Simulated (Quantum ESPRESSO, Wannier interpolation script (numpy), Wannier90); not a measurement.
# CoO: cost and accuracy of the Hall conductivities, part 4 of 4

Aim: repeat the whole chain for CoO with tighter settings, and see what each step buys.

Quantum ESPRESSO and Wannier90; PBE, plane waves, spinors with spin–orbit coupling; Wannier interpolation.

So far. Step 10 (Self-consistent run, Quantum ESPRESSO): The run ends ferromagnetic, in the typed pattern. Step 10 (Self-consistent run, Quantum ESPRESSO): Against the run before, the free energy moves by -15 meV an atom.

### 12. Berry-phase sums

Level of this step: Wannier interpolation of PBE plane-wave DFT on spinors with spin-orbit coupling, PseudoDojo norm-conserving fully relativistic potentials; rigid bands, intrinsic parts; majority spin along the axis (Wannier interpolation script (numpy)).

The same sums are made on Wannier90's model.

berry.in

```
seed = w
model = wannier90
reduce_mesh = true
fermi_energy = 14.34663
temperature = 200
threads = 4
electrons = 15
moments = -0.000 -0.000 2.513  -0.000 -0.000 0.343
meshes = 40 40 40  88 88 88  136 136 136
outer_window = -6.16 35.86
frozen_window = -6.16 15.74
broadening = 0.05
plane = -0.5 -0.0 -0.5  1 0 0  0 0 1
plane_points = 61
node_window = 0.2
node_mesh = 14
```

Run with:

```
> python berry.py berry.in
```

Log:

```text
Wannier interpolation of Berry-phase quantities

 bands 32, functions 20, k-points 512 (8 8 8), neighbours 12
 states in the outer window: 26 to 31; frozen: 16 to 19
 subspace: Omega_I = 11.9210 A^2 [...]; least singular value of the projections 3.44e-01; [...]; share on the trial orbitals 0.9916
 total spread 14.9793 A^2
   n      centre (A)                     spread (A^2)
   1    0.0000    0.0000    0.0000     1.9896
   2    0.0000    0.0000    0.0000     2.0560
   3    0.0000    0.0000    0.0000     0.4489
   4    0.0000    0.0000    0.0000     0.4841
   5    0.0000    0.0000    0.0000     0.4929
   6    0.0000    0.0000    0.0000     0.5518
[...]
sums are averaged over 16 operations of the point group (8 with time reversal)
 Fermi level of the model for 15 electrons at 200 K: 14.3501 eV (+3 meV from the typed one)
 model ready after 10 s

 anomalous Hall conductivity at the Fermi level (S/cm)
   mesh            T = 0: yz          zx          xy    |  T: yz          zx          xy       seconds   points summed
   40   40   40          0.0         0.0      -881.7  |         0.0         0.0      -821.3      12.3     64000
   88   88   88          0.0         0.0      -882.3  |         0.0         0.0      -821.1      12.2     64512
  136  136  136          0.0         0.0      -884.2  |         0.0         0.0      -821.6      38.7    207360
 mesh 40 40 40: spin Hall z:xy x:yz y:zx    -414.2      30.3      24.6; orbital    -977.4   -1074.9   -1066.3; Nernst   0.000   0.000   2.445
 mesh 88 88 88: spin Hall z:xy x:yz y:zx    -414.2      30.3      24.6; orbital    -978.0   -1074.8   -1066.6; Nernst   0.000   0.000   2.450
 mesh 136 136 136: spin Hall z:xy x:yz y:zx    -414.4      30.4      24.6; orbital    -977.5   -1074.9   -1066.6; Nernst   0.000   0.000   2.434
 largest part removed by the averaging on the shifted mesh 40 40 40 (noise of model and mesh): ahc 1, shc 0, ohc 1

 at the Fermi level, T = 200 K: states below 15.000, density of states 3.383 /eV a cell
 anomalous Nernst conductivity yz zx xy (A/(m K)):     0.000     0.000     2.434
 plasma energies xx yy zz (eV):    2.219    2.219    2.387
 spin moment of the model (muB):    0.000    0.000    2.985
 orbital moment about the atoms (muB):   0.0000   0.0000   0.2087
 spin Hall conductivity ((hbar/e) S/cm); rows current, columns field
   x         0.0        0.0        0.0
             0.0        0.0       30.4
             0.0      -24.6        0.0
   y         0.0        0.0      -30.4
             0.0        0.0        0.0
            24.6        0.0        0.0
   z         0.0     -414.4        0.0
           414.4        0.0        0.0
             0.0        0.0        0.0
 orbital (atom-centred) Hall conductivity ((hbar/e) S/cm); rows current, columns field
   x         0.0        0.0        0.0
             0.0        0.0    -1074.9
             0.0     1066.6        0.0
   y         0.0        0.0     1074.9
             0.0        0.0        0.0
         -1066.6        0.0        0.0
   z         0.0     -977.5        0.0
           977.5        0.0        0.0
             0.0        0.0        0.0
[...]
curvature map on 61 x 61 points: largest |Omega| x y z (A^2)      101.8      101.8       94.3

 touching points of neighbouring bands within 0.2 eV: 28 found (9 s; the search isn't exhaustive)
    k (fractional)              lower band  E-EF (eV)  Chern number
   0.0012  -0.0012   0.2163       15      -0.145 line or unresolved
   0.0042  -0.0042   0.2137       15      -0.156 line or unresolved
   0.1170   0.1170   0.3830       15       0.105 line or unresolved
  -0.1170  -0.1170  -0.3830       15       0.105 line or unresolved
  -0.3830  -0.3830  -0.1170       15       0.105 line or unresolved
   0.0074  -0.0074  -0.2081       15      -0.181 line or unresolved
   0.3830   0.3830   0.1170       15       0.105 line or unresolved
  -0.2158   0.2158  -0.0020       15      -0.147 line or unresolved
   0.2158  -0.2158  -0.0020       15      -0.147 line or unresolved
  -0.2275   0.2275  -0.2538       15      -0.040 line or unresolved
   0.2275  -0.2275  -0.2538       15      -0.040 line or unresolved
  -0.1551   0.1551  -0.2571       15      -0.042 line or unresolved
   0.1551  -0.1551  -0.2571       15      -0.042 line or unresolved
  -0.1326   0.1326   0.2384       15      -0.098 line or unresolved
   0.1326  -0.1326   0.2384       15      -0.098 line or unresolved
   0.2165  -0.2165  -0.0003       15      -0.144 line or unresolved
  -0.2165   0.2165  -0.0003       15      -0.144 line or unresolved
   0.2612  -0.2612   0.1642       15      -0.032 line or unresolved
  -0.2612   0.2612   0.1642       15      -0.032 line or unresolved
  -0.2641   0.2641  -0.1750       15      -0.026 line or unresolved
   0.2641  -0.2641  -0.1750       15      -0.026 line or unresolved
  -0.1561   0.1561   0.2576       15      -0.040 line or unresolved
   0.1561  -0.1561   0.2576       15      -0.040 line or unresolved
   0.0250   0.0249  -0.0249       17       0.055 line or unresolved
  -0.2308   0.2308   0.2517       15      -0.041 line or unresolved
   0.2308  -0.2308   0.2517       15      -0.041 line or unresolved
  -0.1477   0.1477  -0.2523       15      -0.055 line or unresolved
   0.1477  -0.1477  -0.2523       15      -0.055 line or unresolved

 done after 87 s
```

The job ended after 87 s (4 threads of Arm Neoverse V2, shared host; peak memory 0.56 GiB; 4.9 min of CPU time).

The model follows the run's bands within 1.39 eV of the Fermi energy to 4.5 meV r.m.s. and 26 meV at worst, inside the 50 and 400 meV that were set as limits.

On the meshes from coarse to fine the Hall conductivity along the spin axis at 200 K reads -821, -821 and -822 S/cm. The last step changes it by under 1 %, so at the Fermi energy the sum has settled for this model.

On the meshes from coarse to fine the spin Hall component z:xy at 200 K reads -414, -414 and -414 (hbar/e) S/cm. The last step changes it by under 1 %, so at the Fermi energy the sum has settled for this model.

### 13. Trends

```
                                   run  Hall conductivity along the spin axis (S/cm)  spin Hall conductivity ((hbar/e) S/cm)  miss along the path near the Fermi energy, r.m.s. (eV)
    979.6 eV, SCF 8×8×8, Wannier 5×5×5                                          -825                                    -418                                                  0.0175
1115.7 eV, SCF 10×10×10, Wannier 6×6×6                                          -823                                    -415                                                  0.0086
1306.1 eV, SCF 12×12×12, Wannier 8×8×8                                          -822                                    -414                                                  0.0045
```

The runs together. Table of anomalous Hall conductivity by shift of the Fermi energy, zero at the neutral filling:

```
shift of the Fermi energy (eV)  979.6 eV, SCF 8×8×8, Wannier 5×5×5 (S/cm)  1115.7 eV, SCF 10×10×10, Wannier 6×6×6 (S/cm)  1306.1 eV, SCF 12×12×12, Wannier 8×8×8 (S/cm)
                         -1.50                                        5.4                                              4                                           -0.3
                         -1.35                                       14.2                                            6.3                                            4.8
                         -1.20                                       -3.8                                           -6.9                                           -8.4
                         -1.05                                       68.5                                           74.8                                           74.2
                         -0.95                                       35.8                                           40.9                                           44.7
                         -0.80                                      -18.8                                          -21.7                                          -22.6
                         -0.65                                       -4.1                                          -12.8                                             -9
                         -0.50                                       28.7                                           14.7                                           15.6
                         -0.35                                        152                                            153                                            163
                         -0.20                                       47.9                                             91                                           74.6
                         -0.05                                       -503                                           -508                                           -508
                          0.00                                       -825                                           -823                                           -822
                          0.05                                       -931                                           -903                                           -905
                          0.20                                       -122                                          -98.6                                          -76.9
                          0.35                                       47.5                                           27.2                                           26.2
                          0.50                                       33.5                                           29.6                                             28
                          0.65                                       35.7                                           35.2                                             34
                          0.80                                       45.5                                           47.6                                           45.7
                          0.95                                       60.7                                           63.9                                           62.4
                          1.05                                        148                                            163                                            129
                          1.20                                       53.3                                           65.9                                           74.6
                          1.35                                       33.2                                           41.5                                           52.2
                          1.50                                       24.5                                             36                                             25
```

### 14. Results

| Property | Result |
| --- | --- |
| Hall conductivity along the spin axis, 979.6 eV, SCF 8×8×8, Wannier 5×5×5 | -825 S/cm |
| Hall conductivity along the spin axis, 1115.7 eV, SCF 10×10×10, Wannier 6×6×6 | -823 S/cm |
| Hall conductivity along the spin axis, 1306.1 eV, SCF 12×12×12, Wannier 8×8×8 | -822 S/cm |

**Reading.** From the first to the last of the runs compared the Hall conductivity along the spin axis goes from -825 to -822 S/cm; the last two runs agree within 1 %. The spin Hall value goes -418 → -415 → -414. The net moment goes 2.96 → 2.97 → 2.97 μB, and the miss along the path 18 → 8.6 → 4.5 meV. Only the intrinsic part is computed; wherever there are carriers, scattering adds side-jump and skew parts of either sign. The typed magnetic state was kept; it was not shown to be the lowest, and a real sample may order otherwise. Without a Hubbard U, semilocal functionals describe the d shells of such compounds poorly.

[Logs and program files are shortened in this print: banners, set-up blocks, solver, clock and traceback lines can be left out without a mark of their own.]

[Logs are printed without paths, hosts, clocks, repeated set-up lines and the standing remarks that a program may print on its own settings, such as how far it seeks lower states.]

[Hosts, paths, dates, database ids (printed as entryN), source tags and the programs' standing remarks are cut or masked in the printed files.]

[Where a cell is said to come from a database of computed structures, the database is the Materials Project.]

[Lattice constants of own cells that a recipe calls measured were typed without a cited source.]

[This study's Quantum ESPRESSO runs used version 7.5.]
